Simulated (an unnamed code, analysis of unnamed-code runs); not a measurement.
Computed results, one entry a study.

**MnGeO3 (R-3): does an added electron stay on Mn?**

The cell holds 80 atoms: 16 Mn, 16 Ge and 48 O. Cell: a = 11.229 Å, b = 11.229 Å, c = 11.229 Å, α = 53.3°, β = 53.3°, γ = 53.3°. It derives from MnGeO3 (space group R-3). Nearest the centre at fractional (0.068, 0.068, 0.318): O45 at 1.08 Å, Mn2 at 1.72 Å, O9 at 2.04 Å, Ge64 at 2.32 Å, O26 at 2.39 Å, O27 at 2.49 Å, Mn21 at 2.52 Å, Mn41 at 2.52 Å. The cell carries charge −1.

- method: plane-wave PAW DFT, PBEsol+U; relaxation of all atoms of a supercell at fixed charge in a uniform background; PAW set soft_1 (and 2 further levels or steps)
- program: the unnamed code and analysis of the unnamed code runs 0.2.0
- settings of one run: cutoff 420 eV, 1×1×1 k-mesh, smearing width 0.01 eV, sites (20, 40), host order antiferromagnetic in the unit cell, high spin, PAW set soft 1, cell from the host's, relaxed in a run of its own, Hubbard terms Mn d U_eff 5 eV
- cost: 2 runs, 12 s in all on 1 × NVIDIA GB200 with 32 threads of Arm Neoverse V2, shared host (the runs of this entry)
- notes: The cell carries charge −1 in a uniform background. The run is spin-polarised, with a total moment of -1.00 μB a cell (absolute 78.11). One k-point samples the zone, so gaps and level spacings can miss the band edges.
- carrier trapped on the chosen site: no
- size of the moment change on that site: 0.00 μB

With PBEsol+U (5 eV) (Mn d 5.0 eV) the electron does not stay on the chosen Mn atom: it is spread over more than 30 atoms in effect, so no hop between such sites was computed. The magnetic order was assumed and need not be the ground state; parallel spins on neighbours help a carrier to spread. The search for lower electronic states was switched off. Another U, a hybrid or another start may give another answer.

**Li2MnO3 (C2/m): a line between two Mn sites for an added electron**

The cell holds 96 atoms: 32 Li, 16 Mn and 48 O. Its edges and angles: a = 11.765 Å, b = 10.274 Å, c = 11.765 Å, α = 127.4°, β = 87.1°, γ = 126.5°. It derives from Li2MnO3 (space group C2/m). Nearest the centre at fractional (0.291, 0.375, 0.666): O81 at 1.38 Å, O51 at 1.39 Å, Mn35 at 1.42 Å, Li4 at 1.42 Å, O69 at 2.30 Å, O57 at 2.36 Å, Mn44 at 2.44 Å, Li22 at 2.47 Å. The cell carries charge −1.

| Item | Value |
| --- | --- |
| method | plane-wave PAW DFT, PBEsol+U; relaxation of all atoms of a supercell at fixed charge in a uniform background; PAW set soft_1 (and 3 further levels or steps) |
| program | unnamed code and analysis of the unnamed code runs 0.2.0 |
| settings of one run | cutoff 420 eV, 1×1×1 k-mesh, smearing width 0.01 eV, sites (40, 43), host order ferromagnetic, high spin, PAW set soft 1, cell from the host's, relaxed in a run of its own, Hubbard terms Mn d U_eff 5 eV |
| cost | 14 runs, 48 s in all on 1 × NVIDIA GB200 with 32 threads of Arm Neoverse V2, shared host (the runs of this entry) |
| notes | The cell carries charge −1 in a uniform background. The run is spin-polarised, with a total moment of 49.00 μB a cell (absolute 58.36). One k-point samples the zone, so gaps and level spacings can miss the band edges. A straight line need not be the lowest path, so the true barrier at this U can be lower, or higher if the ends can still break their symmetry. The magnetic order was assumed and need not be the ground state. The total moment is locked, so a carrier of the other spin direction was not tried. |
| barrier forward | 0.18 eV |
| barrier backward | 0.18 eV |
| distance of the two sites without the carrier | 4.92 Å |
| carrier at the midpoint | shared |

On this line the electron must cross 0.18 eV to hop 4.92 Å; both ends have the same energy within 0.005 eV. At the midpoint the lowest state found shares the carrier between both sites, and no finished start kept it on one. That fits an adiabatic hop but does not prove it, since self-interaction left by this U favours sharing too.

## Moving an added electron between V sites in VCrO4 (Cmcm)

The cell holds 48 atoms: 8 V, 8 Cr and 32 O. Cell: a = 10.245 Å, b = 8.210 Å, c = 9.968 Å, α = 67.8°, β = 47.9°, γ = 64.3°. It derives from VCrO4 (space group Cmcm). Nearest the centre at fractional (0.500, 0.000, 0.000): V5 at 1.91 Å, V4 at 1.97 Å, O17 at 2.10 Å, O31 at 2.11 Å, O26 at 2.15 Å, O24 at 2.16 Å, O35 at 2.20 Å, O42 at 2.20 Å. The cell carries charge −1.

| Property | Result |
| --- | --- |
| method | plane-wave PAW DFT, PBEsol+U; relaxation of all atoms of a supercell at fixed charge in a uniform background; PAW set soft_1 (and 3 further levels or steps) |
| program | unnamed code and analysis of the unnamed code runs 0.2.0 |
| settings of one run | cutoff 420 eV, 1×1×1 k-mesh, smearing width 0.01 eV, sites (4, 3), host order antiferromagnetic in the unit cell, high spin, PAW set soft 1, cell from the host's, relaxed in a run of its own, Hubbard terms V d U_eff 5 eV; Cr d U_eff 4.5 eV |
| cost | 14 runs, 46 s in all on 1 × NVIDIA GB200 with 32 threads of Arm Neoverse V2, shared host (the runs of this entry) |
| notes | The cell carries charge −1 in a uniform background. The run is spin-polarised, with a total moment of 1.00 μB a cell (absolute 27.07). One k-point samples the zone, so gaps and level spacings can miss the band edges. A straight line need not be the lowest path, so the true barrier at this U can be lower, or higher if the ends can still break their symmetry. The magnetic order was assumed and need not be the ground state. The total moment is locked, so a carrier of the other spin direction was not tried. Limits: sampling at the zone centre alone can move energies of charged and open-shell states by tenths of an eV or more in cells of this size; the images are only 8.2 Å apart; gap and trapping depend on the U chosen (V d 5.0 eV, Cr d 4.5 eV). |
| barrier forward | 0.24 eV |
| barrier backward | 0.24 eV |
| distance of the two sites without the carrier | 3.85 Å |
| carrier at the midpoint | on one site |

On this line the electron must cross 0.24 eV to hop 3.85 Å; both ends have the same energy within 0.005 eV. At the midpoint the lowest state found keeps the carrier on one site, so the two localised curves cross in a cusp. This suggests weak coupling and a hop slower than the barrier alone implies, though U itself penalises the shared state.

[Hosts, paths, dates, database ids (printed as entryN), source tags and the programs' standing remarks are cut or masked in the printed files.]
